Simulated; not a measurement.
## SiO2 (P3_221): Si_i (8-fold void), q = +3

One charge state (+3) of a self-interstitial in SiO2 (P3_221), run in a cell of 72 host atoms with 1 Si put in.

Calculated with an electronic-structure code; plane-wave PAW DFT, PBEsol; relaxation and single points of a defect supercell at fixed charge in a uniform background.

## 1. The structure

The cell holds 73 atoms: 25 Si and 48 O. Cell: a = 9.896 Å, b = 9.896 Å, c = 10.882 Å, α = 90.0°, β = 90.0°, γ = 120.0°. It derives from SiO2 (space group P3_221). Nearest the centre at fractional (1.000, 0.174, 0.417): Si73 at 0.00 Å, O53 at 2.28 Å, O4 at 2.28 Å, O59 at 2.28 Å, O7 at 2.28 Å, O15 at 2.39 Å, O45 at 2.39 Å, Si11 at 2.48 Å. The cell carries charge +3.

The host's dielectric constants go in as inputs: (2.49, 2.49, 2.52) for the electrons alone, (4.63, 4.63, 4.85) with the ions, from a response run on this crystal (DFPT, PBEsol) at that run's own cell.

The cell's shortest repeat is 9.9 Å.

The total moment is held at 1 μB.

## 2. Geometry, PBEsol

Each atom starts 0.05 Å or so off its site in a random direction: a symmetric start keeps its symmetry, and would miss off-centre moves and Jahn–Teller distortions. Forces are taken at one point at (¼, ¼, ¼). The cell holds 3 electrons fewer than the neutral one, with a uniform background that keeps it neutral on the whole. The electron count is odd, so at least one spin is unpaired; this run locks the moment at 1 μB.

qp3_M1.relax/input.yaml

```yaml
crystal:
  lattice:
    - [9.89647401, 0.0, 0.0]
    - [-4.94823701, 8.5705979, 0.0]
    - [0.0, 0.0, 10.88248217]
  atoms:
    - { symbol: Si, position: [0.0, 0.23513139, 0.16666667] }
    - { symbol: Si, position: [0.26486861, 0.26486861, 0.0] }
    - { symbol: Si, position: [0.23513139, 0.0, 0.33333333] }
    - { symbol: O, position: [0.07267881, 0.36643258, 0.27399048] }
    - { symbol: O, position: [0.29375378, 0.42732119, 0.44065715] }
    - { symbol: O, position: [0.13356742, 0.20624622, 0.10732382] }
    - { symbol: O, position: [0.20624622, 0.13356742, 0.39267618] }
    - { symbol: O, position: [0.42732119, 0.29375378, 0.05934285] }
    - { symbol: O, position: [0.36643258, 0.07267881, 0.22600952] }
    - { symbol: Si, position: [0.0, 0.23513139, 0.66666667] }
    - { symbol: Si, position: [0.26486861, 0.26486861, 0.5] }
    - { symbol: Si, position: [0.23513139, 0.0, 0.83333333] }
    - { symbol: O, position: [0.07267881, 0.36643258, 0.77399048] }
    - { symbol: O, position: [0.29375378, 0.42732119, 0.94065715] }
    - { symbol: O, position: [0.13356742, 0.20624622, 0.60732382] }
    - { symbol: O, position: [0.20624622, 0.13356742, 0.89267618] }
    - { symbol: O, position: [0.42732119, 0.29375378, 0.55934285] }
    - { symbol: O, position: [0.36643258, 0.07267881, 0.72600952] }
    - { symbol: Si, position: [0.0, 0.73513139, 0.16666667] }
    - { symbol: Si, position: [0.26486861, 0.76486861, 0.0] }
    - { symbol: Si, position: [0.23513139, 0.5, 0.33333333] }
    - { symbol: O, position: [0.07267881, 0.86643258, 0.27399048] }
    - { symbol: O, position: [0.29375378, 0.92732119, 0.44065715] }
    - { symbol: O, position: [0.13356742, 0.70624622, 0.10732382] }
    - { symbol: O, position: [0.20624622, 0.63356742, 0.39267618] }
    - { symbol: O, position: [0.42732119, 0.79375378, 0.05934285] }
    - { symbol: O, position: [0.36643258, 0.57267881, 0.22600952] }
    - { symbol: Si, position: [0.0, 0.73513139, 0.66666667] }
    - { symbol: Si, position: [0.26486861, 0.76486861, 0.5] }
    - { symbol: Si, position: [0.23513139, 0.5, 0.83333333] }
    - { symbol: O, position: [0.07267881, 0.86643258, 0.77399048] }
    - { symbol: O, position: [0.29375378, 0.92732119, 0.94065715] }
    - { symbol: O, position: [0.13356742, 0.70624622, 0.60732382] }
    - { symbol: O, position: [0.20624622, 0.63356742, 0.89267618] }
    - { symbol: O, position: [0.42732119, 0.79375378, 0.55934285] }
    - { symbol: O, position: [0.36643258, 0.57267881, 0.72600952] }
    - { symbol: Si, position: [0.5, 0.23513139, 0.16666667] }
    - { symbol: Si, position: [0.76486861, 0.26486861, 0.0] }
    - { symbol: Si, position: [0.73513139, 0.0, 0.33333333] }
    - { symbol: O, position: [0.57267881, 0.36643258, 0.27399048] }
    - { symbol: O, position: [0.79375378, 0.42732119, 0.44065715] }
    - { symbol: O, position: [0.63356742, 0.20624622, 0.10732382] }
    - { symbol: O, position: [0.70624622, 0.13356742, 0.39267618] }
    - { symbol: O, position: [0.92732119, 0.29375378, 0.05934285] }
    - { symbol: O, position: [0.86643258, 0.07267881, 0.22600952] }
    - { symbol: Si, position: [0.5, 0.23513139, 0.66666667] }
    - { symbol: Si, position: [0.76486861, 0.26486861, 0.5] }
    - { symbol: Si, position: [0.73513139, 0.0, 0.83333333] }
    - { symbol: O, position: [0.57267881, 0.36643258, 0.77399048] }
    - { symbol: O, position: [0.79375378, 0.42732119, 0.94065715] }
    - { symbol: O, position: [0.63356742, 0.20624622, 0.60732382] }
    - { symbol: O, position: [0.70624622, 0.13356742, 0.89267618] }
    - { symbol: O, position: [0.92732119, 0.29375378, 0.55934285] }
    - { symbol: O, position: [0.86643258, 0.07267881, 0.72600952] }
    - { symbol: Si, position: [0.5, 0.73513139, 0.16666667] }
    - { symbol: Si, position: [0.76486861, 0.76486861, 0.0] }
    - { symbol: Si, position: [0.73513139, 0.5, 0.33333333] }
    - { symbol: O, position: [0.57267881, 0.86643258, 0.27399048] }
    - { symbol: O, position: [0.79375378, 0.92732119, 0.44065715] }
    - { symbol: O, position: [0.63356742, 0.70624622, 0.10732382] }
    - { symbol: O, position: [0.70624622, 0.63356742, 0.39267618] }
    - { symbol: O, position: [0.92732119, 0.79375378, 0.05934285] }
    - { symbol: O, position: [0.86643258, 0.57267881, 0.22600952] }
    - { symbol: Si, position: [0.5, 0.73513139, 0.66666667] }
    - { symbol: Si, position: [0.76486861, 0.76486861, 0.5] }
    - { symbol: Si, position: [0.73513139, 0.5, 0.83333333] }
    - { symbol: O, position: [0.57267881, 0.86643258, 0.77399048] }
    - { symbol: O, position: [0.79375378, 0.92732119, 0.94065715] }
    - { symbol: O, position: [0.63356742, 0.70624622, 0.60732382] }
    - { symbol: O, position: [0.70624622, 0.63356742, 0.89267618] }
    - { symbol: O, position: [0.92732119, 0.79375378, 0.55934285] }
    - { symbol: O, position: [0.86643258, 0.57267881, 0.72600952] }
    - { symbol: Si, position: [1.0, 0.173757, 0.416667] }
  host:
    repeats: [2, 2, 2]
    atoms:
      - { symbol: Si, position: [0.0, 0.47026278, 0.33333333] }
      - { symbol: Si, position: [0.52973722, 0.52973722, 0.0] }
      # ... 7 more atoms of the perfect host
total_charge: 3
basis:
  ecutwfc: 420
  xc_grid: 2
hamiltonian:
  xc: pbesol
  pseudopotentials: { kind: paw, paw: { folder: soft_1 }, xc_functional: pbe }
kpoints:
  mp_grid: { grid: [1, 1, 1], shift: [0.25, 0.25, 0.25] }
magnetization:
  spin_polarized: true
  initial_magnetization: 1
  spin_locking: { lock_magnetization: hard }
scf:
  occupations: { method: fixed }
  max_iter: 60
output:
  forces: true
  charged_corrections:
    epsilon: [2.49, 2.49, 2.52]
    static_epsilon: [4.63, 4.63, 4.85]
    defect_position: [1.0, 0.173757, 0.416667]
relax:
  f_tol: 0.02
  max_steps: 80
  random_displacement: { amplitude: 0.05, seed: 2110 }
checkpoint:
  write: "../qp3_M1.relax.run"
  compress: false
  write_wavefunctions: true
  write_every: 100000
```

Run with:

```bash
$ dft run input.yaml --threads 4 --pin off --max-ram 7536MiB --backend cpu --events-out ev --progress --plain --runs-dir out
```

Numbers of over 12 decimals in the logs are rounded to 6 here.

What it wrote:

```text
[... repeated set-up lines and file paths are left out, and long positions are rounded to six places ...]
Engine: dft, aarch64-unknown-linux-gnu
Pseudopotentials: kind: paw
Pseudopotential: Si, paw, valence charge 4, recommended cutoff 420 eV (normal), soft_1/Si.paw
Pseudopotential: O, paw, valence charge 6, recommended cutoff 420 eV (normal), soft_1/O.paw
Functional definition: PBEsol
  exchange = pbesol_x
  correlation = pbesol_c
Crystal: 73 atoms, lattice volume = 923.038 Å³
Basis set: ecut = 420 eV, 18049 PW (Γ), exchange–correlation on 144×144×150 points (8 copies of the dense FFT grid, shifted against one another)
Bands: 266, of which v1, the nominal top of the filled ones, is band 193 counted from 1 (192 counted from 0)
Symmetry: 1 space group operations
k-points: 1
Non-local potential: Si, projectors of the file, l = 0: 2, l = 1: 2, l = 2: 1
Non-local potential: O, projectors of the file, l = 0: 2, l = 1: 2, l = 2: 1
PAW form: soft (Blöchl's): semilocal exchange-correlation on the pseudo side does not see the compensation charge
PAW frozen core: Si, regenerated for the run's functional, and the local potential with it (the file was generated under x = pbe(κ = 0.804, μ = 0.219515), c = pbe(β = 0.066725))
PAW frozen core: O, regenerated for the run's functional, and the local potential with it (the file was generated under x = pbe(κ = 0.804, μ = 0.219515), c = pbe(β = 0.066725))
PAW one-centre angular grid: Si, 110 points (default); XC on 64 Gauss nodes
PAW one-centre angular grid: O, 110 points (default); XC on 64 Gauss nodes
Initial density: superposition of atomic densities (chi_scale 0.1, normalization cell, long waves kept (reshape's long-wave potential 0.31 eV rms))
Starting moments: Σ|m| = 1 μB on 73 of 73 sites
Initial wavefunctions: pseudopotential atomic-orbital guess
Functional: x = pbesol(κ = 0.804, μ = 0.123457), c = pbesol(β = 0.046)
SCF iter   1: F=—  HF=-42590.784678 eV  |F-HF|=—  |Δ(HF+E_count)|=         —  Δρ=6.85e-2 (↑6.78e-2 ↓6.85e-2)  dr2=1.59e2  dr2_m=1.21e-1  M=1.000 μB ∫|m|=1.040 μB  β_m=0.30  ethr=3.10e-3  ⟨swp⟩=5.0  Hψ=1738  notcnv=0  defer=142
preconditioner: auto → Resta (q_TF=auto, 2.358 Å⁻¹)  ε∞=2.8  [insulator: Δε(μ)=1.272 eV  Ē_g=17.752 eV  n_scr=212 (ndim 8)  ℏωp=24.0 eV  f_vac=0.005  ε∞_Penn≈2.8]
spin=Collinear: Resta preconditioning applied to the charge; magnetization (m = ρ↑ − ρ↓) channel mixes plain (no charge-response kernel on spin).
SCF iter   2: F=—  HF=-42553.701432 eV  |F-HF|=—  |Δ(HF+E_count)|=    3.71e1  Δρ=3.16e-2 (↑3.00e-2 ↓3.16e-2)  dr2=3.26e1  dr2_m=3.10e-1  M=1.000 μB ∫|m|=1.049 μB  β_m=0.40  ethr=3.10e-3  ⟨swp⟩=3.0  Hψ=946  notcnv=0  defer=142
SCF iter   3: F=—  HF=-42547.072859 eV  |F-HF|=—  |Δ(HF+E_count)|=    6.63e0  Δρ=1.97e-2 (↑1.43e-2 ↓1.97e-2)  dr2=7.19e0  dr2_m=2.68e-1  M=1.000 μB ∫|m|=1.129 μB  β_m=0.44  ethr=3.10e-3  ⟨swp⟩=3.0  Hψ=837  notcnv=0  defer=143
SCF iter   4: F=—  HF=-42546.164101 eV  |F-HF|=—  |Δ(HF+E_count)|=   9.09e-1  Δρ=1.17e-2 (↑8.35e-3 ↓1.17e-2)  dr2=2.69e0  dr2_m=1.27e-1  M=1.000 μB ∫|m|=1.107 μB  β_m=0.52  ethr=1.87e-3  ⟨swp⟩=2.0  Hψ=774  notcnv=0  defer=142
SCF iter   5: F=—  HF=-42546.166638 eV  |F-HF|=—  |Δ(HF+E_count)|=   2.54e-3  Δρ=9.53e-3 (↑4.84e-3 ↓9.53e-3)  dr2=1.77e0  dr2_m=9.67e-2  M=1.000 μB ∫|m|=1.115 μB  β_m=0.47  ethr=6.99e-4  ⟨swp⟩=2.5  Hψ=769  notcnv=0  defer=143
SCF iter   6: F=—  HF=-42546.147013 eV  |F-HF|=—  |Δ(HF+E_count)|=   1.96e-2  Δρ=1.13e-2 (↑1.57e-3 ↓1.13e-2)  dr2=2.03e0  dr2_m=2.31e-1  M=1.000 μB ∫|m|=1.157 μB  β_m=0.52  ethr=4.59e-4  ⟨swp⟩=2.0  Hψ=511  notcnv=0  defer=141
SCF iter   7: F=—  HF=-42546.049889 eV  |F-HF|=—  |Δ(HF+E_count)|=   9.71e-2  Δρ=7.12e-3 (↑1.05e-3 ↓7.12e-3)  dr2=8.45e-1  dr2_m=9.58e-2  M=1.000 μB ∫|m|=1.124 μB  β_m=0.43  ethr=4.59e-4  ⟨swp⟩=2.0  Hψ=552  notcnv=0  defer=140
SCF iter   8: F=—  HF=-42546.056159 eV  |F-HF|=—  |Δ(HF+E_count)|=   6.27e-3  Δρ=8.04e-3 (↑7.67e-4 ↓8.04e-3)  dr2=1.03e0  dr2_m=1.33e-1  M=1.000 μB ∫|m|=1.142 μB  β_m=0.34  ethr=2.20e-4  ⟨swp⟩=1.0  Hψ=470  notcnv=0  defer=140
SCF iter   9: F=—  HF=-42546.027482 eV  |F-HF|=—  |Δ(HF+E_count)|=   2.87e-2  Δρ=5.32e-3 (↑7.50e-4 ↓5.32e-3)  dr2=4.35e-1  dr2_m=5.79e-2  M=1.000 μB ∫|m|=1.118 μB  β_m=0.35  ethr=2.20e-4  ⟨swp⟩=1.0  Hψ=393  notcnv=0  defer=139
SCF iter  10: F=—  HF=-42546.030905 eV  |F-HF|=—  |Δ(HF+E_count)|=   3.42e-3  Δρ=3.98e-3 (↑5.29e-4 ↓3.98e-3)  dr2=2.64e-1  dr2_m=3.30e-2  M=1.000 μB ∫|m|=1.120 μB  β_m=0.39  ethr=1.13e-4  ⟨swp⟩=1.0  Hψ=393  notcnv=0  defer=139
SCF iter  11: F=—  HF=-42546.026800 eV  |F-HF|=—  |Δ(HF+E_count)|=   4.11e-3  Δρ=3.68e-3 (↑4.14e-4 ↓3.68e-3)  dr2=2.13e-1  dr2_m=2.89e-2  M=1.000 μB ∫|m|=1.114 μB  β_m=0.41  ethr=6.86e-5  ⟨swp⟩=1.0  Hψ=471  notcnv=0  defer=140
SCF iter  12: F=—  HF=-42546.029019 eV  |F-HF|=—  |Δ(HF+E_count)|=   2.22e-3  Δρ=2.74e-3 (↑3.32e-4 ↓2.74e-3)  dr2=1.23e-1  dr2_m=1.52e-2  M=1.000 μB ∫|m|=1.104 μB  β_m=0.35  ethr=5.52e-5  ⟨swp⟩=1.5  Hψ=394  notcnv=0  defer=140
SCF iter  13: F=—  HF=-42546.027145 eV  |F-HF|=—  |Δ(HF+E_count)|=   1.87e-3  Δρ=2.11e-3 (↑2.25e-4 ↓2.11e-3)  dr2=6.82e-2  dr2_m=9.25e-3  M=1.000 μB ∫|m|=1.105 μB  β_m=0.34  ethr=3.20e-5  ⟨swp⟩=1.0  Hψ=393  notcnv=0  defer=140
[...]
relax step  15: F+E_penalty+E_count = -42551.36618023 eV  Δ(F+E_penalty+E_count) = +3.591e-1 eV  max|allowed force component| = 1.835e0 eV/Å  Δτ_max = 0.2000 Å  (7 SCF iters, dr2 threshold 9.59e-6 eV, rejected (line search))
relax step  16: F+E_penalty+E_count = -42551.72839572 eV  Δ(F+E_penalty+E_count) = -3.163e-3 eV  max|allowed force component| = 6.178e-2 eV/Å  Δτ_max = 0.0205 Å  (10 SCF iters, accepted)
relax step  17: F+E_penalty+E_count = -42551.72883993 eV  Δ(F+E_penalty+E_count) = -4.442e-4 eV  max|allowed force component| = 2.123e-2 eV/Å  Δτ_max = 0.0124 Å  (6 SCF iters, dr2 threshold 1.08e-6 eV, accepted)
relax step  18: F+E_penalty+E_count = -42551.72886292 eV  Δ(F+E_penalty+E_count) = -2.299e-5 eV  max|allowed force component| = 1.254e-2 eV/Å  Δτ_max = 0.0089 Å  (7 SCF iters, accepted)
relax step  19: F+E_penalty+E_count = -42551.72812997 eV  Δ(F+E_penalty+E_count) = +7.329e-4 eV  max|allowed force component| = 5.591e-2 eV/Å  Δτ_max = 0.0385 Å  (8 SCF iters, rejected (line search))
[...]
relax step  20: F+E_penalty+E_count = -42551.72888952 eV  Δ(F+E_penalty+E_count) = -2.660e-5 eV  max|allowed force component| = 1.778e-2 eV/Å  Δτ_max = 0.0095 Å  (8 SCF iters, accepted)
NSCF: frozen V_eff on 1 k-points
the band table was solved once a step of the walk had ended and its energy, with any forces and stress, was formed, with the checks that follow a solve (2882 applications of the Hamiltonian). They found nothing against the state; [...]
SCF converged after 8 iterations
Stability checked in part: among states of this total moment the steps that led to this state did not find it unstable. No probe was made; neither looks for a lower state of another moment (fixed_total_moment; see scf.lower_state_search)
Magnetization: 1.0000 μB (193.0000 up, 192.0000 down)
Absolute magnetization: 1.0461 μB (∫|ρ↑−ρ↓|, with the PAW one-centre terms)
Spin contamination: 0.0019 ħ² per cell (⟨S²⟩ above its minimum at these occupations)
Per-site moments (μB) at R_I (Å): [(0.000141997, 0.659190), (-1.1718345920529846e-5, 0.667249), (0.00105693, 0.655566), [... 70 left out ...]
Free energy (F): -42551.728890 eV
Harris-Foulkes:  -42551.728890 eV  (|F-HF|=1.53e-10)
Internal energy: -42551.728890 eV  (E = F + TS)
E sigma→0 (E₀):  -42551.728890 eV
Fermi energy:    4.089376 (↑ 4.089376, ↓ 2.671089) eV
--- Per-component energies (eV) ---
  E_band       = -1684.460170
  E_kinetic    = 9290.062447
  E_local      = -23424.232112  (includes V_loc(G=0)·N_el)
  E_nonlocal   = 3071.510445
  E_hartree    = 8551.863335
  E_xc         = -4788.044750
  E_vxc        = -5545.604140  (∫ρ·V_xc dr)
  E_paw        = -20026.137843  (= ΣΔE_a)
  E_vpaw       = -2179.960855  (= ΣTr[D̂ρ^β])
  E_aug_tail   = 0.039758  (compensation charges beyond the density's cutoff)
  E_ewald      = -15229.273005
  E_core_change = 2.482837  (= ΣΔE_core)
  E_smearing   = -0.000000  (= −TS)
  E_closure    = -0.000000  (closes the sum)
  E_deformation_potential = 35.819669  (in the stress; not in F)
  Σ components = -42551.728890   (vs F -42551.728890, Δ=0.00e0)
--- Forces (eV/Å), atoms counted from 1 ---
  atom   1  Si    -0.00424169     0.00546813     0.01076999
  atom   2  Si     0.00098913    -0.00063942    -0.00048751
  [... 1 atom left out ...]
  atom   4  O      0.00443023    -0.00234401    -0.00161242
  atom   5  O     -0.00341154     0.00289313    -0.00405317
  [... 1 atom left out ...]
  atom   7  O     -0.01121495     0.00372332     0.00519403
  [... 3 atoms left out ...]
  atom  11  Si    -0.01708272    -0.00609023    -0.01132890
  [... 3 atoms left out ...]
  atom  15  O      0.00994991    -0.00196315    -0.00243120
  [... 23 atoms left out ...]
  atom  39  Si     0.00677908     0.00150202    -0.00593486
  [... 5 atoms left out ...]
  atom  45  O     -0.00006059    -0.00205801     0.00394844
  [... 7 atoms left out ...]
  atom  53  O     -0.00675728    -0.00171115    -0.00416847
  [... 5 atoms left out ...]
  atom  59  O      0.00065538     0.00041478    -0.00278490
  [... 13 atoms left out ...]
  atom  73  Si     0.01042032     0.00496270     0.00034630
  max |Σ_I F_I| component: 9.91e-6 eV/Å
--- Charged-cell corrections in eV (Makov–Payne, q = +3.000 e, ε = [4.630, 4.630, 4.850]) ---
  F (periodic)     = -42551.728890  (uncorrected; the corrections below are reported, never added to it)
  E_corr1          = +4.019862  (monopole, q²α_M/2ε̄L, of the cell on which ε is isotropic)
  F Makov-Payne    = -42547.709027  (F + E_corr1; no measured alignment; for a localised charge, not one spread in a band: unchecked)
  no potential alignment in this run, which stands beside a crystal: run the host's input off dft write-host-input, and read the two finished runs by dft place-levels (neither reads a slab, a wire or a sheet, whose cell leaves a vacuum)
--- Band table (eV) ---
  k-point 0 ↑: bands = ["-18.5506", "-17.7036", "-17.2128", "-16.6654", [... 258 left out ...] "14.0233", "14.0817", "14.1397", "14.1750"]
  k-point 0 ↓: bands = ["-18.4708", "-17.6127", "-17.1417", "-16.6340", [... 258 left out ...] "14.0484", "14.0958", "14.1576", "14.1894"]
--- Relaxed structure (20 steps of the walk, 18 accepted, 0 SCFs on fresh bases) ---
  F+E_penalty+E_count = -42551.72888952 eV   max|allowed force component| = 1.778e-2 eV/Å
  atoms:
    - { symbol: Si, position: [0.000649, 0.244023, 0.160826] }
    - { symbol: Si, position: [0.262221, 0.268067, -0.005227] }
    [... 1 atom left out ...]
    - { symbol: O, position: [0.073638, 0.357895, 0.282182] }
    - { symbol: O, position: [0.303555, 0.427851, 0.439153] }
    [... 1 atom left out ...]
    - { symbol: O, position: [0.179937, 0.119530, 0.399309] }
    [... 3 atoms left out ...]
    - { symbol: Si, position: [0.283149, 0.273633, 0.500543] }
    [... 3 atoms left out ...]
    - { symbol: O, position: [0.105539, 0.187967, 0.579876] }
    [... 23 atoms left out ...]
    - { symbol: Si, position: [0.722116, -0.003108, 0.319727] }
    [... 5 atoms left out ...]
    - { symbol: O, position: [0.863046, 0.078079, 0.221994] }
    [... 7 atoms left out ...]
    - { symbol: O, position: [0.911565, 0.258735, 0.543817] }
    [... 5 atoms left out ...]
    - { symbol: O, position: [0.828158, 0.947358, 0.433487] }
    [... 13 atoms left out ...]
    - { symbol: Si, position: [1.001300, 0.123413, 0.435738] }
```

It took 8.9 min on 4 threads of Arm Neoverse V1, shared host; peak memory 2.5 GiB.

Relaxation path:

```csv
step,energy less that of the first step (eV),largest force component (eV/Å)
1,0.0000,5.9626
2,-2.1104,3.8236
3,-4.2831,2.1141
4,-5.1703,0.5373
5,-5.2701,0.4027
6,-5.5179,0.5020
7,-5.5725,0.2720
8,-5.6258,0.3908
9,-5.6787,0.1445
10,-5.6895,0.1576
11,-5.6923,0.1148
12,-5.6938,0.1483
13,-5.6981,0.1250
14,-5.6996,0.1162
15,-5.3406,1.8354
16,-5.7028,0.0618
17,-5.7032,0.0212
18,-5.7032,0.0125
19,-5.7025,0.0559
20,-5.7033,0.0178
```

Relaxation steps 15, 19 were tried and not accepted.

The atoms that moved most (Å, from the sites as typed, ahead of the random displacement, the mean shift of all atoms taken out):

```csv
atom,dx,dy,dz,length
Si73,0.265,-0.438,0.213,0.554
O15,-0.184,-0.163,-0.294,0.383
O53,0.020,-0.307,-0.164,0.348
O59,0.244,0.165,-0.073,0.303
O13,0.046,0.180,-0.232,0.297
O58,0.130,-0.222,0.051,0.262
O7,-0.188,-0.127,0.077,0.240
O69,-0.017,0.225,-0.045,0.230
```

The largest force component ends at 0.0178 eV/Å, within the tolerance of 0.02 eV/Å. The energy fell by 5.70 eV, counted from the randomly displaced start.

Neighbours of Si73 at the end:

```csv
atom,distance (Å)
O59,1.728
O15,1.809
O7,1.831
O53,2.270
Si11,2.518
O45,2.621
O4,2.651
Si39,2.708
```

Among the atoms that came to bonding distance: O15–Si73 1.81 Å (from 2.39); O59–Si73 1.73 Å (from 2.28).

(Continued in part 2 of 2.)

[Logs are printed without paths, hosts, clocks, repeated set-up lines and the standing remarks that a program may print on its own settings, such as how far it seeks lower states.]

[Hosts, paths, dates, database ids (printed as entryN), source tags and the programs' standing remarks are cut or masked in the printed files.]

[A defect's name tells the site on which it was built; relaxed atoms can leave that site.]

[For some hosts the program warned that the k-mesh of the response run may be too coarse for force constants and the static dielectric constant; such warnings are not shown here.]
